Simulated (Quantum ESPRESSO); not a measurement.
# Collinear magnetic orders of CuS2 (Villamaninite) with Quantum ESPRESSO, part 2 of 2

Does CuS2 (Villamaninite) prefer parallel or opposed moments?

Quantum ESPRESSO 7.5; PBEsol; plane waves with GBRV 1.5 PBEsol potentials, no spin-orbit coupling.

So far: The structure; Run 1 (ferro ++++).

### 3. Run 2 (antiferro ++−−)

pw.in reads:

```
&CONTROL
  calculation = 'scf'
  prefix = 'pwscf'
  outdir = './tmp'
  pseudo_dir = './pseudo'
  disk_io = 'nowf'
/
&SYSTEM
  ibrav = 0
  nat = 12
  ntyp = 3
  ecutwfc = 40
  ecutrho = 280
  nbnd = 79
  occupations = 'smearing'
  smearing = 'fd'
  degauss = 0.00367493
  nspin = 2
  starting_magnetization(1) = 0.0526
  starting_magnetization(2) = -0.0526
  starting_magnetization(3) = 0
/
&ELECTRONS
  conv_thr = 2.4d-08
  electron_maxstep = 150
  mixing_beta = 0.3
/
ATOMIC_SPECIES
Cu1    63.5460 cu_pbesol_v1.2.uspp.F.UPF
Cu2    63.5460 cu_pbesol_v1.2.uspp.F.UPF
S      32.0600 s_pbesol_v1.4.uspp.F.UPF
CELL_PARAMETERS angstrom
   5.7891000000    0.0000000000    0.0000000000
   0.0000000000    5.7891000000    0.0000000000
   0.0000000000    0.0000000000    5.7891000000
ATOMIC_POSITIONS crystal
Cu1     0.0000000000    0.0000000000    0.0000000000
Cu1     0.5000000000    0.0000000000    0.5000000000
Cu2     0.5000000000    0.5000000000    0.0000000000
Cu2     0.0000000000    0.5000000000    0.5000000000
S       0.3987800000    0.3987800000    0.3987800000
S       0.1012200000    0.6012200000    0.8987800000
S       0.8987800000    0.1012200000    0.6012200000
S       0.6012200000    0.8987800000    0.1012200000
S       0.6012200000    0.6012200000    0.6012200000
S       0.8987800000    0.3987800000    0.1012200000
S       0.1012200000    0.8987800000    0.3987800000
S       0.3987800000    0.1012200000    0.8987800000
K_POINTS automatic
4 4 4 0 0 0
```

On the command line:

```bash
OMP_NUM_THREADS=1 mpirun -n 4 pw.x -nk 4 -in pw.in > pw.out
```

Log:

```text
[banner, memory and clock lines left out]
Program PWSCF v.7.5 starts

     Message from routine setup:
     using ibrav=0 with symmetry is DISCOURAGED, use correct ibrav instead

     bravais-lattice index     =            0
     lattice parameter (alat)  =      10.9398  a.u.
     unit-cell volume          =    1309.2716 (a.u.)^3
     number of atoms/cell      =           12
     number of atomic types    =            3
     number of electrons       =       124.00
     number of Kohn-Sham states=           79
     kinetic-energy cutoff     =      40.0000  Ry
     charge density cutoff     =     280.0000  Ry
     scf convergence threshold =      2.4E-08
     mixing beta               =       0.3000
     number of iterations used =            8  plain     mixing
     Exchange-correlation= SLA  PW   PSX  PSC
                           (   1   4  10   8   0   0   0)

     celldm(1)=  10.939814  celldm(2)=   0.000000  celldm(3)=   0.000000
     celldm(4)=   0.000000  celldm(5)=   0.000000  celldm(6)=   0.000000

     crystal axes: (cart. coord. in units of alat)
               a(1) = (   1.000000   0.000000   0.000000 )
               a(2) = (   0.000000   1.000000   0.000000 )
               a(3) = (   0.000000   0.000000   1.000000 )

     reciprocal axes: (cart. coord. in units 2 pi/alat)
               b(1) = (  1.000000  0.000000  0.000000 )
               b(2) = (  0.000000  1.000000  0.000000 )
               b(3) = (  0.000000  0.000000  1.000000 )

     PseudoPot. # 1 for Cu read from file:
     cu_pbesol_v1.2.uspp.F.UPF
     Pseudo is Ultrasoft + core correction, Zval = 19.0

     PseudoPot. # 2 for Cu read from file:
     cu_pbesol_v1.2.uspp.F.UPF
     Pseudo is Ultrasoft + core correction, Zval = 19.0

     PseudoPot. # 3 for S  read from file:
     s_pbesol_v1.4.uspp.F.UPF
     Pseudo is Ultrasoft + core correction, Zval =  6.0

     atomic species   valence    mass     pseudopotential
     Cu1              19.00    63.54600     Cu( 1.00)
     Cu2              19.00    63.54600     Cu( 1.00)
     S                 6.00    32.06000     S ( 1.00)

     Starting magnetic structure
     atomic species   magnetization
     Cu1             0.053
     Cu2            -0.053
     S               0.000

      4 Sym. Ops., with inversion, found ( 2 have fractional translation)

   Cartesian axes

     site n.     atom                  positions (alat units)
         1        Cu1    tau(   1) = (   0.0000000   0.0000000   0.0000000  )
         2        Cu1    tau(   2) = (   0.5000000   0.0000000   0.5000000  )
         3        Cu2    tau(   3) = (   0.5000000   0.5000000   0.0000000  )
         4        Cu2    tau(   4) = (   0.0000000   0.5000000   0.5000000  )
         5        S      tau(   5) = (   0.3987800   0.3987800   0.3987800  )
         6        S      tau(   6) = (   0.1012200   0.6012200   0.8987800  )
         7        S      tau(   7) = (   0.8987800   0.1012200   0.6012200  )
         8        S      tau(   8) = (   0.6012200   0.8987800   0.1012200  )
         9        S      tau(   9) = (   0.6012200   0.6012200   0.6012200  )
        10        S      tau(  10) = (   0.8987800   0.3987800   0.1012200  )
        11        S      tau(  11) = (   0.1012200   0.8987800   0.3987800  )
        12        S      tau(  12) = (   0.3987800   0.1012200   0.8987800  )

     number of k points=    30  Fermi-Dirac smearing, width (Ry)=  0.0037
                       cart. coord. in units 2pi/alat
        k(    1) = (   0.0000000   0.0000000   0.0000000), wk =   0.0156250
        k(    2) = (   0.0000000   0.0000000   0.2500000), wk =   0.0312500
        k(    3) = (   0.0000000   0.0000000  -0.5000000), wk =   0.0156250
        k(    4) = (   0.0000000   0.2500000   0.2500000), wk =   0.0625000
        k(    5) = (   0.0000000   0.2500000  -0.5000000), wk =   0.0312500
        [... 25 further k-points ...]

     Dense  grid:   103383 G-vectors     FFT dimensions: (  60,  60,  60)

     Smooth grid:    44713 G-vectors     FFT dimensions: (  48,  45,  48)

     Generating pointlists ...
     new r_m :   0.1748 (alat units)  1.9120 (a.u.) for type    1
     new r_m :   0.1748 (alat units)  1.9120 (a.u.) for type    2
     new r_m :   0.1446 (alat units)  1.5823 (a.u.) for type    3

     Initial potential from superposition of free atoms

     starting charge     119.9997, renormalised to     124.0000
     Starting wfcs are   84 randomized atomic wfcs

     Self-consistent Calculation

     iteration #  1     ecut=    40.00 Ry     beta= 0.30
     Davidson diagonalization with overlap
     ethr =  1.00E-02,  avg # of iterations =  5.3

     total energy              =   -1805.49579096 Ry
     estimated scf accuracy    <       2.66328602 Ry

     total magnetization       =     0.00 Bohr mag/cell
     absolute magnetization    =     2.13 Bohr mag/cell

     iteration #  2     ecut=    40.00 Ry     beta= 0.30
     Davidson diagonalization with overlap
     ethr =  2.15E-03,  avg # of iterations =  3.0

     total energy              =   -1806.16389814 Ry
     estimated scf accuracy    <       1.30436796 Ry

     total magnetization       =    -0.00 Bohr mag/cell
     absolute magnetization    =     0.48 Bohr mag/cell

     [... further iterations left out ...]

     iteration # 20     ecut=    40.00 Ry     beta= 0.30
     Davidson diagonalization with overlap
     ethr =  2.40E-10,  avg # of iterations =  3.9

     total energy              =   -1806.27833414 Ry
     estimated scf accuracy    <       0.00000006 Ry

     total magnetization       =    -0.00 Bohr mag/cell
     absolute magnetization    =     0.00 Bohr mag/cell

     iteration # 21     ecut=    40.00 Ry     beta= 0.30
     Davidson diagonalization with overlap
     ethr =  4.97E-11,  avg # of iterations =  2.0

     Magnetic moment per site  (integrated on atomic sphere of radius R)
     atom   1 (R=0.175)  charge= 17.5124  magn= -0.0000
     atom   2 (R=0.175)  charge= 17.5124  magn= -0.0000
     atom   3 (R=0.175)  charge= 17.5124  magn= -0.0000
     atom   4 (R=0.175)  charge= 17.5124  magn= -0.0000
     atom   5 (R=0.145)  charge=  2.9496  magn= -0.0000
     atom   6 (R=0.145)  charge=  2.9496  magn= -0.0000
     atom   7 (R=0.145)  charge=  2.9496  magn= -0.0000
     atom   8 (R=0.145)  charge=  2.9496  magn= -0.0000
     atom   9 (R=0.145)  charge=  2.9496  magn= -0.0000
     atom  10 (R=0.145)  charge=  2.9496  magn= -0.0000
     atom  11 (R=0.145)  charge=  2.9496  magn= -0.0000
     atom  12 (R=0.145)  charge=  2.9496  magn= -0.0000

     End of self-consistent calculation

     [... lines left out ...]
     the Fermi energy is     9.5063 ev

!    total energy              =   -1806.27833415 Ry
     estimated scf accuracy    <          2.9E-09 Ry
     smearing contrib. (-TS)   =      -0.00323191 Ry
     internal energy E=F+TS    =   -1806.27510224 Ry

     The total energy is F=E-TS. E is the sum of the following terms:
     one-electron contribution =   -1486.93579930 Ry
     hartree contribution      =     799.36929619 Ry
     xc contribution           =    -220.39760465 Ry
     ewald contribution        =    -898.31099448 Ry

     total magnetization       =    -0.00 Bohr mag/cell
     absolute magnetization    =     0.00 Bohr mag/cell

     convergence has been achieved in  21 iterations
```

Elapsed: 6.3 min, on 4 MPI ranks of Arm Neoverse V1, shared host; peak memory 1.2 GiB; 25 min of CPU time.

The spin moment in the atom's sphere vanishes on all atoms.

Read from the output:

```
smearing term TS       : 0.04397 eV
magnetization          : 0 μB
absolute magnetization : 0 μB
final state            : non-magnetic
```

Valence density in the ac plane at fractional y = 0.000, with atoms of Cu within 0.2 Å of it. It is the smooth field of the valence electrons, not physical close to the nuclei.

Ten steps, logarithmic in the rise over the least value, from '0' (0 e/Å³) to '9' (59 e/Å³), each cell a mean:
```
8510112211100037
4200112210000013
1000111110000000
0000011100000010
0000000000000111
1000000121001121
1100002564101122
2110014896201112
2211003785100011
1221101342000001
1111000010000000
1110000001000000
0000000011110000
2100000112210001
6410000122211025
9620011122110148
```
Columns run along a (5.8 Å), rows up along c (5.8 Å). Atoms in or near the plane, at fractional coordinates: Cu at (0.00, 0.00), Cu at (0.50, 0.50).

### 4. Run 3 (ferri +++−)

Changes to pw.in since step 3:

```diff
@@ -13,3 +13,3 @@
   ecutrho = 280
-  nbnd = 79
+  nbnd = 80
   occupations = 'smearing'
@@ -38,3 +38,3 @@
 Cu1     0.5000000000    0.0000000000    0.5000000000
-Cu2     0.5000000000    0.5000000000    0.0000000000
+Cu1     0.5000000000    0.5000000000    0.0000000000
 Cu2     0.0000000000    0.5000000000    0.5000000000
```

Log:

```text
     [... lines left out ...]
Program PWSCF v.7.5 starts
     [... lines left out ...]
     number of atoms/cell      =           12
     [... lines left out ...]
     number of electrons       =       124.00
     number of Kohn-Sham states=           80
     kinetic-energy cutoff     =      40.0000  Ry
     charge density cutoff     =     280.0000  Ry
     scf convergence threshold =      2.4E-08
     [... lines left out ...]
      6 Sym. Ops., with inversion, found ( 4 have fractional translation)
     [... lines left out ...]
     number of k points=    14  Fermi-Dirac smearing, width (Ry)=  0.0037
     [... lines left out ...]
     iteration # 18     ecut=    40.00 Ry     beta= 0.30
     [... lines left out ...]
     Magnetic moment per site  (integrated on atomic sphere of radius R)
     atom   1 (R=0.175)  charge= 17.5124  magn=  0.0000
     atom   2 (R=0.175)  charge= 17.5124  magn=  0.0000
     atom   3 (R=0.175)  charge= 17.5124  magn=  0.0000
     atom   4 (R=0.175)  charge= 17.5124  magn= -0.0000
     atom   5 (R=0.145)  charge=  2.9496  magn=  0.0000
     atom   6 (R=0.145)  charge=  2.9496  magn=  0.0000
     atom   7 (R=0.145)  charge=  2.9496  magn=  0.0000
     atom   8 (R=0.145)  charge=  2.9496  magn=  0.0000
     atom   9 (R=0.145)  charge=  2.9496  magn=  0.0000
     atom  10 (R=0.145)  charge=  2.9496  magn=  0.0000
     atom  11 (R=0.145)  charge=  2.9496  magn=  0.0000
     atom  12 (R=0.145)  charge=  2.9496  magn=  0.0000
     [... lines left out ...]
     the Fermi energy is     9.5064 ev
!    total energy              =   -1806.27833414 Ry
     estimated scf accuracy    <       0.00000002 Ry
     smearing contrib. (-TS)   =      -0.00323193 Ry
     [... lines left out ...]
     total magnetization       =     0.00 Bohr mag/cell
     absolute magnetization    =     0.00 Bohr mag/cell
     convergence has been achieved in  18 iterations
```

Wall time 3.1 min (4 MPI ranks); peak memory 1 GiB; 12 min of CPU time.

The spin moment in the atom's sphere vanishes on all atoms.

Numbers from this step:

| Item | Value |
| --- | --- |
| smearing term TS | 0.04397 eV |
| magnetization | 0 μB |
| absolute magnetization | 0 μB |
| final state | non-magnetic |

### 5. The states side by side

An order is kept where moments of 0.15 μB or more survive with the typed signs; meshes match where a doubled cell samples the same k points as the first cell.

Orders:

```csv
start,final state,typed order kept,energy over the lowest (meV a seeded atom),largest site moment (μB),net moment (μB a cell of the first run),mesh matched,CPU time (s)
ferro ++++,non-magnetic,no,0,0,0,yes,748.6
antiferro ++--,non-magnetic,no,0,0,0,yes,1518
ferri +++-,non-magnetic,no,0,0,0,yes,738.9
```

### 6. What came out

```json
{"lowest state found": "non-magnetic (from ferro ++++, antiferro ++-- and ferri +++-)", "largest site moment": "0 μB"}
```

The lowest state carries no moment, and no start kept one. Only these 3 starts were compared; other wavevectors, canted and longer-period orders were not. No Hubbard term acts here. In such compounds local and semilocal functionals without one often delocalise the d electrons, and can shrink or lose moments and miss the size, sign and order of the couplings.

[Logs and program files are shortened in this print: banners, set-up blocks, solver, clock and traceback lines can be left out without a mark of their own.]

[Logs are printed without paths, hosts, clocks, repeated set-up lines and the standing remarks that a program may print on its own settings, such as how far it seeks lower states.]

[Hosts, paths, dates, database ids (printed as entryN), source tags and the programs' standing remarks are cut or masked in the printed files.]

[Where a cell is said to come from a database of computed structures, the database is the Materials Project.]
